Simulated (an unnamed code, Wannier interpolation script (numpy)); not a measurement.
# Strain and the Hall conductivities of PdRh, part 2 of 2

How sensitive is the Hall response of PdRh to the lattice?

unnamed code; PBE, plane waves, spinors with spin–orbit coupling; Wannier interpolation.

So far, spin Hall conductivity: step 4 (sums over the zone) 1101; step 7 (Berry-phase sums) 941.

## 8. Self-consistent run, the unnamed code

Level of this step: PBE plane-wave DFT on spinors with spin-orbit coupling, PAW potentials (unnamed code).

The cell is changed (volume strain -0.030, counted from the unstrained cell), and the chain is run anew.

The cell differs from the one that the last finished run ended in (a 4.929 → 4.721 Å, b 4.929 → 4.721 Å, c 4.929 → 4.721 Å, α 31.9 → 33.6°, β 31.9 → 33.6°, γ 31.9 → 33.6°).

Input file input.yaml:

```yaml
crystal:
  lattice:
    - [1.36528256, 0.78824625, 4.44983642]
    - [-1.36528256, 0.78824625, 4.44983642]
    - [0.0, -1.5764925, 4.44983642]
  atoms:
    - { symbol: Pd, position: [0.0, 0.0, 0.0] }
    - { symbol: Rh, position: [0.5, 0.5, 0.5] }
kpoints:
  mp_grid: { grid: [9, 9, 9] }
  band_path:
    path:
      - [0.0, 0.0, 0.0]
      - [0.5, 0.5, 0.5]
      - [0.8124141625, 0.1875858375, 0.5]
      - [0.5000000006, -0.1875858386, 0.187585838]
      - [0.5000000002, -7.0e-10, 5.0e-10]
      - [0.0, 0.0, 0.0]
    npoints: 15
scf:
  occupations: { method: fermi_dirac, width: 0.05 }
  n_extra_bands: 19
  max_iter: 120
hamiltonian:
  xc: pbe
magnetization:
  noncollinear: true
  spin_orbit: true
output:
  write_bands: true
  eigenvalues: true
checkpoint:
  write: ck
```

The run is started by

```
dft run input.yaml --threads 4 --pin off --max-ram 9216MiB --backend cpu --events-out ev --progress --plain --runs-dir out
```

Numbers of over 12 decimals in the logs are rounded to 6 here.

The log of the run:

```text
[...]
Crystal: 2 atoms, lattice volume = 28.733 Å³
Basis set: ecut = 420 eV, 555 PW (Γ), FFT grids on a1−a3, a2−a3, a3
Bands: 54, of which v1, the nominal top of the filled ones, is band 35 counted from 1 (34 counted from 0)
Symmetry: 12 space group operations + 12 with time reversal
[...]
k-points: 85 of 729
[...]
k-point 0: bands = [... 31 lower, 19.7052, 19.7313, 19.7313, 21.1133, 21.1133, 21.2901, 21.2901, 21.7082, ... 15 higher]
  k-point 1: bands = [... 31 lower, 19.4097, 19.7663, 19.7663, 19.8151, 19.8151, 21.0787, 21.0787, 23.6000, ... 15 higher]
  k-point 2: bands = [... 31 lower, 18.7920, 19.3924, 19.3924, 20.1743, 20.1743, 20.7772, 20.7772, 25.6531, ... 15 higher]
  k-point 84: bands = [... 31 lower, 18.8696, 19.2145, 19.2145, 19.7052, 19.7052, 20.4877, 20.4877, 20.9198, ... 15 higher]
[key lines of the parts left out:]
SCF converged after 9 iterations
Magnetization: |M| = 0.0000 μB,  M = (+0.0000, +0.0000, +0.0000) μB
Free energy (F): -13379.443005 eV
Fermi energy:    20.885749 eV
```

Elapsed: 5.9 s, on 4 threads of Intel Xeon Platinum 8488C (Sapphire Rapids), shared host; peak memory 0.64 GiB.

Numbers from this step:

```
Fermi energy : 20.89 eV
```

The run, held to time reversal, converged; its Fermi energy lies at 20.89 eV on this program's zero.

## 9. The Wannier set

The Wannier step is made anew for this run.

Trial orbitals: Pd 5s, Pd 5p, Pd 4d, Rh 5s, Rh 5p and Rh 4d (36 spinor functions). The windows are counted from the Fermi energy of the run before: outer to 42.1 eV above it, frozen to 3.0 eV.

input.yaml, the sections that differ from step 8:

```yaml
kpoints:
  mp_grid: { grid: [9, 9, 9] }
checkpoint:
  read: ck
output:
  wannier:
    kmesh: [6, 6, 6]
    projections:
      - { species: Pd, l: s, shell: 5 }
      - { species: Pd, l: p, shell: 5 }
      - { species: Pd, l: d, shell: 4 }
      - { species: Rh, l: s, shell: 5 }
      - { species: Rh, l: p, shell: 5 }
      - { species: Rh, l: d, shell: 4 }
    seedname: w
    disentanglement: { window: [13.19, 62.98], frozen_window: [13.19, 23.89] }
# crystal, scf, hamiltonian, magnetization: as in step 8
```

The log of the run:

```text
[...]
Crystal: 2 atoms, lattice volume = 28.733 Å³
Basis set: ecut = 420 eV, 555 PW (Γ), FFT grids on a1−a3, a2−a3, a3
Bands: 54, of which v1, the nominal top of the filled ones, is band 35 counted from 1 (34 counted from 0)
Symmetry: 12 space group operations + 12 with time reversal
[...]
k-points: 85 of 729
[...]
k-point 0: bands = [... 31 lower, 19.7053, 19.7313, 19.7313, 21.1134, 21.1134, 21.2901, 21.2901, 21.7082, ... 15 higher]
  k-point 1: bands = [... 31 lower, 19.4097, 19.7663, 19.7663, 19.8151, 19.8151, 21.0787, 21.0787, 23.6000, ... 15 higher]
  k-point 2: bands = [... 31 lower, 18.7920, 19.3924, 19.3924, 20.1743, 20.1743, 20.7773, 20.7773, 25.6531, ... 15 higher]
  k-point 84: bands = [... 31 lower, 18.8697, 19.2146, 19.2146, 19.7052, 19.7052, 20.4877, 20.4877, 20.9198, ... 15 higher]
[key lines of the parts left out:]
SCF converged after 3 iterations
Magnetization: |M| = 0.0000 μB,  M = (+0.0000, +0.0000, +0.0000) μB
Free energy (F): -13379.443005 eV
Fermi energy:    20.885789 eV
```

Run time: 28 s. Hardware: 4 threads; peak memory 1.5 GiB.

The run wrote the overlaps, projections and energies for the next step.

## 10. Berry-phase sums

The script again builds its own model from the overlaps and sums it.

Input file berry.in:

```
seed = w
model = projections
fermi_energy = 20.88575
temperature = 300
threads = 4
electrons = 19
meshes = 18 18 18  36 36 36  54 54 54
reduce_mesh = true
outer_window = 13.19 62.26
frozen_window = 13.19 23.89
subspace_iterations = 15
spread_steps = 150
start = atomic
l_leaves_out = 2 5  # p shells of the metals
broadening = 0.05
bands_file = bands.tsv
path = 0 0 0  0.5 0.5 0.5  0.81241416 0.18758584 0.5  0.5 -0.18758584 0.18758584  0.5 -7e-10 5e-10  0 0 0
check_window = 1.5
```

The run is started by

```
python berry.py berry.in
```

The log of the run:

```text
Wannier interpolation of Berry-phase quantities

 bands 88, functions 36, k-points 216 (6 6 6), neighbours 8
 states in the outer window: 64 to 70; frozen: 20 to 24
 subspace: Omega_I = 28.5726 A^2 after 15 iterations; least singular value of the projections 3.69e-02; spread descent 65 steps; share on the trial orbitals 0.9912
 total spread 46.1086 A^2
   n      centre (A)                     spread (A^2)
   1    0.0000    0.0000    0.0000     1.6024
   2    0.0000    0.0000    0.0000     1.6024
   3    0.0000    0.0000    0.0000     2.1405
   4    0.0000    0.0000    0.0000     2.1405
   5    0.0000    0.0000    0.0000     2.0555
   6    0.0000    0.0000    0.0000     2.0555
[...]
sums are averaged over 24 operations of the point group (12 with time reversal)
 Fermi level of the model for 19 electrons at 300 K: 20.9036 eV (+18 meV from the typed one)

 bands on the path within 1.5 eV of the Fermi level: miss against the run's own, r.m.s. 4.1 meV, largest 48 meV (1068 levels)
 model ready after 42 s

 anomalous Hall conductivity at the Fermi level (S/cm)
   mesh            T = 0: yz          zx          xy    |  T: yz          zx          xy       seconds   points summed
   18   18   18          0.0         0.0         0.0  |         0.0         0.0         0.0       4.9      5832
   36   36   36          0.0         0.0         0.0  |         0.0         0.0         0.0       5.5      6912
   54   54   54          0.0         0.0         0.0  |         0.0         0.0         0.0      14.5     18360
 mesh 18 18 18: spin Hall z:xy x:yz y:zx     915.7    1261.7    1273.3; orbital    2292.4    1214.6    2393.9; Nernst   0.000   0.000   0.000
 mesh 36 36 36: spin Hall z:xy x:yz y:zx     968.2    1313.7    1336.9; orbital    2400.4    1261.4    2323.1; Nernst   0.000   0.000   0.000
 mesh 54 54 54: spin Hall z:xy x:yz y:zx    1065.9    1296.2    1300.2; orbital    2405.2    1243.1    2344.9; Nernst   0.000   0.000   0.000
 largest part removed by the averaging on the shifted mesh 18 18 18 (noise of model and mesh): ahc 0, shc 195, ohc 151

 at the Fermi level, T = 300 K: states below 19.000, density of states 3.575 /eV a cell
[...]
plasma energies xx yy zz (eV):    7.202    7.202    7.217
[...]
spin Hall conductivity ((hbar/e) S/cm); rows current, columns field
   x       -26.0        0.0        0.0
             0.0       26.0     1296.2
             0.0    -1300.2        0.0
   y         0.0       26.0    -1296.2
            26.0        0.0        0.0
          1300.2        0.0        0.0
   z         0.0     1065.9        0.0
         -1065.9        0.0        0.0
             0.0        0.0        0.0
 orbital (atom-centred) Hall conductivity ((hbar/e) S/cm); rows current, columns field
   x       517.9        0.0        0.0
             0.0     -517.9     1243.1
             0.0    -2344.9        0.0
   y         0.0     -517.9    -1243.1
          -517.9        0.0        0.0
          2344.9        0.0        0.0
   z         0.0     2405.2        0.0
         -2405.2        0.0        0.0
             0.0        0.0        0.0
[...]
done after 67 s
```

Elapsed: 67 s, on 4 threads; peak memory 1 GiB.

The model follows the run's bands within 1.5 eV of the Fermi energy to 4.1 meV r.m.s. and 48 meV at worst, inside the 50 and 400 meV that were set as limits.

On the meshes from coarse to fine the spin Hall component z:xy at 300 K reads 916, 968 and 1066 (hbar/e) S/cm. The last step changes it by about 9 %, in the same direction as the step before and not much less, so it is still drifting.

## 11. Side by side

| run | spin Hall conductivity ((hbar/e) S/cm) | miss along the path near the Fermi energy, r.m.s. (eV) | core-minutes |
| --- | --- | --- | --- |
| unstrained | 1101 | 0.00343 | 6.8 |
| axial strain +0.040 | 941 | 0.00500 | 6.7 |
| volume strain -0.030 | 1066 | 0.00408 | 6.7 |

The runs together, line z:xy. Table of spin Hall conductivity, z:xy by shift of the Fermi energy, zero at the neutral filling; values in (hbar/e) S/cm:

| shift of the Fermi energy (eV) | unstrained | axial strain +0.040 | volume strain -0.030 |
| --- | --- | --- | --- |
| -1.50 | 58.8 | -37.8 | 135 |
| -1.35 | 121 | 277 | 82.9 |
| -1.20 | -37.6 | 449 | -106 |
| -1.05 | 85.3 | -93.5 | 164 |
| -0.95 | 217 | 74.2 | 233 |
| -0.80 | 352 | 238 | 356 |
| -0.65 | 499 | 360 | 542 |
| -0.50 | 852 | 535 | 890 |
| -0.35 | 1124 | 784 | 1112 |
| -0.20 | 974 | 804 | 934 |
| -0.05 | 958 | 841 | 929 |
| 0.00 | 1101 | 941 | 1066 |
| 0.05 | 1295 | 1066 | 1248 |
| 0.20 | 1442 | 1404 | 1408 |
| 0.35 | 1289 | 1348 | 1253 |
| 0.50 | 1069 | 1311 | 1096 |
| 0.65 | 780 | 853 | 801 |
| 0.80 | 604 | 684 | 633 |
| 0.95 | 393 | 640 | 456 |
| 1.05 | 310 | 471 | 336 |
| 1.20 | 245 | 292 | 259 |
| 1.35 | 207 | 229 | 216 |
| 1.50 | 179 | 194 | 186 |

The three components z:xy, x:yz and y:zx, in (ħ/e) S/cm:

| run | z:xy | x:yz | y:zx |
| --- | --- | --- | --- |
| unstrained | 1101 | 1332 | 1334 |
| axial strain +0.040 | 941 | 1354 | 1317 |
| volume strain -0.030 | 1066 | 1296 | 1300 |

## 12. What came out

| Quantity | Value |
| --- | --- |
| spin Hall conductivity z:xy, unstrained | 1101 (hbar/e) S/cm |
| spin Hall conductivity z:xy, axial strain +0.040 | 941 (hbar/e) S/cm |
| spin Hall conductivity z:xy, volume strain -0.030 | 1066 (hbar/e) S/cm |

**Reading.** The component that moves most, z:xy, spans 941 to 1101 (ħ/e) S/cm over the 3 runs whose values stand. Atoms moved with the cell and were not relaxed. The key l_leaves_out is set in some of the runs alone, so the orbital Hall values in their logs rest on different operators. Axial strain changes the main axis by the stated share at fixed volume. Only the intrinsic part is computed; wherever there are carriers, scattering adds side-jump and skew parts of either sign. The cell comes from a database of computed structures and need not be a phase that has been made.

[Logs and program files are shortened in this print: banners, set-up blocks, solver, clock and traceback lines can be left out without a mark of their own.]

[Logs are printed without paths, hosts, clocks, repeated set-up lines and the standing remarks that a program may print on its own settings, such as how far it seeks lower states.]

[Hosts, paths, dates, database ids (printed as entryN), source tags and the programs' standing remarks are cut or masked in the printed files.]

[Where a cell is said to come from a database of computed structures, the database is the Materials Project.]

[Lattice constants of own cells that a recipe calls measured were typed without a cited source.]
